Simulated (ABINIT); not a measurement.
# Ag (Silver): electron-phonon coupling, part 4 of 5

How strong is the electron-phonon coupling in Ag (Silver)?

ABINIT 10.8.3; DFT LDA, scalar-relativistic, plane waves, PseudoDojo norm-conserving pseudopotentials.

So far. Step 7 (Interpolated phonon bands): All branches are real along the path. Step 8 (Density of states): At 300 K the heat capacity has reached 97 % of the Dulong-Petit value. The relaxed cell has a = 4.002 Å (conventional setting).

**10. Electron-phonon sums**

The double-delta sum over the Fermi surface is done by tetrahedra, which need no width.

eph.abi

```
# electron-phonon driver
optdriver 7
eph_task 1
getwfk_filepath "nscfo_WFK"
getddb_filepath "all_DDB"
getdvdb_filepath "all_DVDB"
ddb_ngqpt 4 4 4
eph_intmeth 2
eph_fsewin 0.15
symdynmat 0
dipdip 0
dipquad 0
quadquad 0
ph_ngqpt 12 12 12
ph_nqshift 1
ph_qshift 0.0 0.0 0.0
ph_intmeth 1
ph_smear 3.0 meV
ph_ndivsm 8
ph_nqpath 3
ph_qpath 
    0.0 0.0 0.0
    0.5 0.0 0.5
    0.625 0.25 0.625
prtphdos 0

# basis, mesh and filling
ecut 39.0
ngkpt 24 24 24
nshiftk 1
shiftk 0.0 0.0 0.0
istwfk *1
occopt 7
tsmear 0.01
nband 16
nstep 100
diemac 1000000.0
prtebands 0
prtgsr 0

# cell and atoms
acell 5.34797542 5.34797542 5.34797542
rprim 
    0.0 0.7071067812 0.7071067812
    0.7071067812 0.0 0.7071067812
    0.7071067812 0.7071067812 0.0
ntypat 1
znucl 47
natom 1
typat 1
xred 
    0.0 0.0 0.0
pp_dirpath "./pseudo"
pseudos "Ag.upf"
```

Started as:

```sh
$ mrgdv merge all_DVDB dfpt_gammao_POT1 dfpt_qo_DS1_POT1 dfpt_qo_DS1_POT2 dfpt_qo_DS2_POT1 dfpt_qo_DS2_POT2 dfpt_qo_DS3_POT1 dfpt_qo_DS4_POT1 dfpt_qo_DS4_POT2 dfpt_qo_DS4_POT3 dfpt_qo_DS5_POT1 dfpt_qo_DS5_POT3 dfpt_qo_DS6_POT1 dfpt_qo_DS7_POT1 dfpt_qo_DS7_POT2
$ OMP_NUM_THREADS=1 mpirun -n 16 abinit eph.abi > eph.log
```

eph.abo, the main output file:

```text
[banners, grids, parts of the stress and lines that vanish by symmetry left out]
- input  file    -> eph.abi
- output file    -> eph.abo
- root for input  files -> ephi
- root for output files -> epho

 Symmetries : space group Fm -3 m (#225); Bravais cF (face-center cubic)
================================================================================
 Values of the parameters that define the memory need of the present run
     intxc =       0    ionmov =       0      iscf =       7    lmnmax =       6
     lnmax =       6     mgfft =      32  mpssoang =       3    mqgrid =    3001
     natom =       1  nloc_mem =       1    nspden =       1   nspinor =       1
    nsppol =       1      nsym =      48    n1xccc =    2501    ntypat =       1
    occopt =       7   xclevel =       1
-    mband =          16        mffmem =           1         mkmem =          26
       mpw =        1291          nfft =       32768          nkpt =         413
================================================================================
================================================================================

--------------------------------------------------------------------------------
------------- Echo of variables that govern the present computation ------------
--------------------------------------------------------------------------------
-
- outvars: echo of selected default values
-   iomode0 =  0 , fftalg0 =312 , wfoptalg0 =  0
-
- outvars: echo of global parameters not present in the input file
-  max_nthreads =    1
-
 -outvars: echo values of preprocessed input variables --------
            acell      5.3479754200E+00  5.3479754200E+00  5.3479754200E+00 Bohr
              amu      1.07868200E+02
        ddb_ngqpt        4    4    4
           dipdip           0
          dipquad           0
             ecut      3.90000000E+01 Hartree
       eph_fsewin      1.50000000E-01 Hartree
-          fftalg         312
           istwfk        1    0    0    0    0    0    0    0    0    0
                         0    0    1    0    0    0    0    0    0    0
                         0    0    0    0    0    0    0    0    0    0
                         0    0    0    0    0    0    0    0    0    0
                         0    0    0    0    0    0    0    0    0    0
                       outvar_i_n : Printing only first  50 k-points.
              ixc       -1012
              kpt      0.00000000E+00  0.00000000E+00  0.00000000E+00
                       4.16666667E-02  0.00000000E+00  0.00000000E+00
                       8.33333333E-02  0.00000000E+00  0.00000000E+00
                       1.25000000E-01  0.00000000E+00  0.00000000E+00
                       [...]
                       outvar_i_n : Printing only first  50 k-points.
         kptrlatt       24    0    0      0   24    0      0    0   24
          kptrlen      1.28351410E+02
P           mkmem          26
            natom           1
            nband          16
            ngfft          32      32      32
             nkpt         413
            nstep         100
             nsym          48
           ntypat           1
              occ      2.000000  2.000000  2.000000  2.000000  2.000000  2.000000
                       2.000000  2.000000  2.000000  1.000000  0.000000  0.000000
                       0.000000  0.000000  0.000000  0.000000
                       2.000000  2.000000  2.000000  2.000000  2.000000  2.000000
                       [...]
                       prtocc : prtvol=0, do not print more k-points.
           occopt           7
        optdriver           7
       ph_intmeth        1
        ph_ndivsm           8
         ph_ngqpt       12   12   12
        ph_nqpath           3
         ph_smear      1.10247967E-04 Hartree
        prtebands           0
           prtgsr           0
         prtphdos           0
         quadquad           0
            rprim      0.0000000000E+00  7.0710678120E-01  7.0710678120E-01
                       7.0710678120E-01  0.0000000000E+00  7.0710678120E-01
                       7.0710678120E-01  7.0710678120E-01  0.0000000000E+00
          spgroup         225
        symdynmat        0
           symrel      1  0  0   0  1  0   0  0  1      -1  0  0   0 -1  0   0  0 -1
                       0 -1  1   0 -1  0   1 -1  0       0  1 -1   0  1  0  -1  1  0
                      -1  0  0  -1  0  1  -1  1  0       1  0  0   1  0 -1   1 -1  0
                       0  1 -1   1  0 -1   0  0 -1       0 -1  1  -1  0  1   0  0  1
                       [...]
            typat      1
              wtk        0.00007    0.00058    0.00058    0.00058    0.00058    0.00058
                         0.00058    0.00058    0.00058    0.00058    0.00058    0.00058
                         0.00029    0.00043    0.00174    0.00174    0.00174    0.00174
                         0.00174    0.00174    0.00174    0.00174    0.00174    0.00174
                       [...]
                       outvars : Printing only first  50 k-points.
            znucl       47.00000

================================================================================

 chkinp: Checking input parameters for consistency.

================================================================================
== DATASET  1 ==================================================================
-   mpi_nproc: 16, omp_nthreads: 1 (-1 if OMP is not activated)

--- !DatasetInfo
iteration_state: {dtset: 1, }
dimensions: {natom: 1, nkpt: 413, mband: 16, nsppol: 1, nspinor: 1, nspden: 1, mpw: 1291, }
cutoff_energies: {ecut:  39.0, pawecutdg:  -1.0, }
electrons: {nelect:   1.90000000E+01, charge:   0.00000000E+00, occopt:   7.00000000E+00, tsmear:   1.00000000E-02, }
meta: {optdriver: 7, eph_task: 1, }
...

 mkfilename: getwfk from: nscfo_WFK

 mkfilename: getddb from: all_DDB

 mkfilename: getdvdb from: all_DVDB

- Reading GS states from WFK file: nscfo_WFK
- Reading DDB from file: all_DDB
- Reading DVDB from file: all_DVDB

  ==== Info on the Cryst% object ====
 Real(R)+Recip(G) space primitive vectors, cartesian coordinates (Bohr,Bohr^-1):
 R(1)=  0.0000000  3.7815897  3.7815897  G(1)= -0.1322195  0.1322195  0.1322195
 R(2)=  3.7815897  0.0000000  3.7815897  G(2)=  0.1322195 -0.1322195  0.1322195
 R(3)=  3.7815897  3.7815897  0.0000000  G(3)=  0.1322195  0.1322195 -0.1322195
 Unit cell volume ucvol=  1.0815665E+02 bohr^3
 Angles (23,13,12)=  6.00000000E+01  6.00000000E+01  6.00000000E+01 degrees
 Time-reversal symmetry is present
 Reduced atomic positions [iatom, xred, symbol]:
    1)    0.0000000  0.0000000  0.0000000  Ag

 DDB file with 8 blocks has been read.
- Cannot find dielectric tensor and Born effective charges in DDB file: all_DDB
 Values initialized with zeros.
- Cannot find quadrupole tensor in DDB file: all_DDB
 Values initialized with zeros.
       Homogeneous q point set in the B.Z.
 Grid q points  :       64
  1)   0.00000000E+00  0.00000000E+00  0.00000000E+00
  2)   2.50000000E-01  0.00000000E+00  0.00000000E+00
  3)   5.00000000E-01  0.00000000E+00  0.00000000E+00
  4)  -2.50000000E-01  0.00000000E+00  0.00000000E+00
  5)   0.00000000E+00  2.50000000E-01  0.00000000E+00
  6)   2.50000000E-01  2.50000000E-01  0.00000000E+00
  7)   5.00000000E-01  2.50000000E-01  0.00000000E+00
  8)  -2.50000000E-01  2.50000000E-01  0.00000000E+00
  9)   0.00000000E+00  5.00000000E-01  0.00000000E+00
 10)   2.50000000E-01  5.00000000E-01  0.00000000E+00
 11)   5.00000000E-01  5.00000000E-01  0.00000000E+00
 12)  -2.50000000E-01  5.00000000E-01  0.00000000E+00
 13)   0.00000000E+00 -2.50000000E-01  0.00000000E+00
 14)   2.50000000E-01 -2.50000000E-01  0.00000000E+00
[...]
58)   2.50000000E-01  5.00000000E-01 -2.50000000E-01
 59)   5.00000000E-01  5.00000000E-01 -2.50000000E-01
 60)  -2.50000000E-01  5.00000000E-01 -2.50000000E-01
 61)   0.00000000E+00 -2.50000000E-01 -2.50000000E-01
 62)   2.50000000E-01 -2.50000000E-01 -2.50000000E-01
 63)   5.00000000E-01 -2.50000000E-01 -2.50000000E-01
 64)  -2.50000000E-01 -2.50000000E-01 -2.50000000E-01

 The interatomic forces have been obtained

--- Pseudopotential description ------------------------------------------------
- pspini: atom type   1  psp file is ./pseudo/Ag.upf

   5.27278831E+02                                ecore*ucvol(ha*bohr**3)
--------------------------------------------------------------------------------

 Linear tetrahedron method.
 Mesh step:  10.0 (meV) with npts: 13537
 From emin: -88.5 to emax:  46.9 (eV)
 Number of k-points in the IBZ: 413
 Fermi level:   1.15432329E+01 (eV)
 Total electron DOS at Fermi level in states/eV:   2.57767517E-01
 Total number of electrons at eF:   19.0

- Writing electron DOS to file: epho_EDOS

 ==== Fermi surface info ====
 FS integration done with tetrahedron method
 Total number of k-points in the full mesh: 13824
 For spin: 1
    Number of BZ k-points close to the Fermi surface: 13824 [100.0 %]
    Maximum number of bands crossing the Fermi level: 5
    min band: 7
    Max band: 11

 q-point =    0.000000E+00    0.000000E+00    0.000000E+00
 Mode number    Frequency (Ha)  Linewidth (Ha)  Lambda(q,n)
    1        0.000000E+00    0.000000E+00    0.000000E+00
    2        0.000000E+00    0.000000E+00    0.000000E+00
    3        0.000000E+00    0.000000E+00    0.000000E+00

 q-point =    2.500000E-01    0.000000E+00    0.000000E+00
 Mode number    Frequency (Ha)  Linewidth (Ha)  Lambda(q,n)
    1        2.557304E-04    8.742963E-08    6.066879E-02
    2        2.557304E-04    8.742922E-08    6.066851E-02
    3        6.230541E-04    2.447625E-07    2.861309E-02

 q-point =    5.000000E-01    0.000000E+00    0.000000E+00
 Mode number    Frequency (Ha)  Linewidth (Ha)  Lambda(q,n)
    1        3.757957E-04    8.837347E-08    2.839812E-02
    2        3.757957E-04    8.837351E-08    2.839813E-02
    3        8.678117E-04    4.143339E-07    2.496725E-02

 q-point =    2.500000E-01    2.500000E-01    0.000000E+00
 Mode number    Frequency (Ha)  Linewidth (Ha)  Lambda(q,n)
    1        3.920759E-04    1.083673E-07    3.199112E-02
    2        3.920759E-04    1.083673E-07    3.199112E-02
    3        6.317394E-04    5.487853E-06    6.240189E-01

 q-point =    5.000000E-01    2.500000E-01    0.000000E+00
 Mode number    Frequency (Ha)  Linewidth (Ha)  Lambda(q,n)
    1        4.658917E-04    3.079308E-07    6.438051E-02
[...]
q-point =   -2.500000E-01    2.500000E-01    0.000000E+00
 Mode number    Frequency (Ha)  Linewidth (Ha)  Lambda(q,n)
[...]
3        7.424160E-04    4.430493E-07    3.647781E-02

 q-point =    5.000000E-01    5.000000E-01    0.000000E+00
 Mode number    Frequency (Ha)  Linewidth (Ha)  Lambda(q,n)
    1        5.577936E-04    6.804417E-08    9.924647E-03
    2        5.577936E-04    6.804417E-08    9.924647E-03
    3        8.505865E-04    3.511928E-07    2.202825E-02

 q-point =   -2.500000E-01    5.000000E-01    2.500000E-01
 Mode number    Frequency (Ha)  Linewidth (Ha)  Lambda(q,n)
    1        5.441047E-04    5.173054E-07    7.929638E-02
    2        7.064802E-04    3.807724E-07    3.462078E-02
    3        7.064802E-04    3.807790E-07    3.462137E-02

 lambda=   0.1660

== END DATASET(S) ==============================================================
================================================================================

 -outvars: echo values of variables after computation
            acell      5.3479754200E+00  5.3479754200E+00  5.3479754200E+00 Bohr
           etotal      0.0000000000E+00
            fcart      0.0000000000E+00  0.0000000000E+00  0.0000000000E+00
           strten      0.0000000000E+00  0.0000000000E+00  0.0000000000E+00
================================================================================
```

Wall time 14 s (16 MPI ranks of Arm Neoverse V2, shared host); 3.6 min of CPU time.

Read from the output:

```yaml
electron_phonon_coupling_constant: 0.166
density_of_states_at_the_fermi_level: 0.2578 states/eV/cell
logarithmic_mean_frequency_weighted_by_the_coupling: 171 K
```

Couplings of single modes at the solved wavevectors; frequencies and widths converted from Hartree. Mode couplings:

```csv
q (fractions),mode,frequency (cm⁻¹),lambda,linewidth (GHz)
0.25 0 0,1,56.1,0.0607,0.58
0.25 0 0,2,56.1,0.0607,0.58
0.25 0 0,3,136.7,0.0286,1.61
0.5 0 0,1,82.5,0.0284,0.58
0.5 0 0,2,82.5,0.0284,0.58
0.5 0 0,3,190.5,0.025,2.73
0.25 0.25 0,1,86.1,0.032,0.71
0.25 0.25 0,2,86.1,0.032,0.71
0.25 0.25 0,3,138.7,0.624,36.11
0.5 0.25 0,1,102.3,0.0644,2.03
0.5 0.25 0,2,121.9,0.0463,2.07
0.5 0.25 0,3,174,0.0198,1.8
-0.25 0.25 0,1,80.8,1.00e-4,0
-0.25 0.25 0,2,124.2,0.0319,1.48
-0.25 0.25 0,3,162.9,0.0365,2.92
0.5 0.5 0,1,122.4,0.0099,0.45
0.5 0.5 0,2,122.4,0.0099,0.45
0.5 0.5 0,3,186.7,0.022,2.31
-0.25 0.5 0.25,1,119.4,0.0793,3.4
-0.25 0.5 0.25,2,155.1,0.0346,2.51
-0.25 0.5 0.25,3,155.1,0.0346,2.51
```

ω_log is not in the output file: it is worked out here from the mode couplings with the weights of the stars. The run also writes an interpolated α²F; it is smeared by 3 meV, which distorts soft spectra, and is not used here.

λ sums to 0.17 on the q mesh, where the acoustic modes at Γ count as zero; the strongest single coupling, 0.62, is that of mode 3 at q = (0.25 0.25 0) (the Gaussian sums give totals of 0.075 and 0.12), a spike that the Gaussian sums don't show.

[end of part 4 of 5]

[Host names and launcher messages were left out of these logs when they were recorded.]

[Logs are printed without paths, hosts, clocks, repeated set-up lines and the standing remarks that a program may print on its own settings, such as how far it seeks lower states.]

[Hosts, paths, dates, database ids (printed as entryN), source tags and the programs' standing remarks are cut or masked in the printed files.]
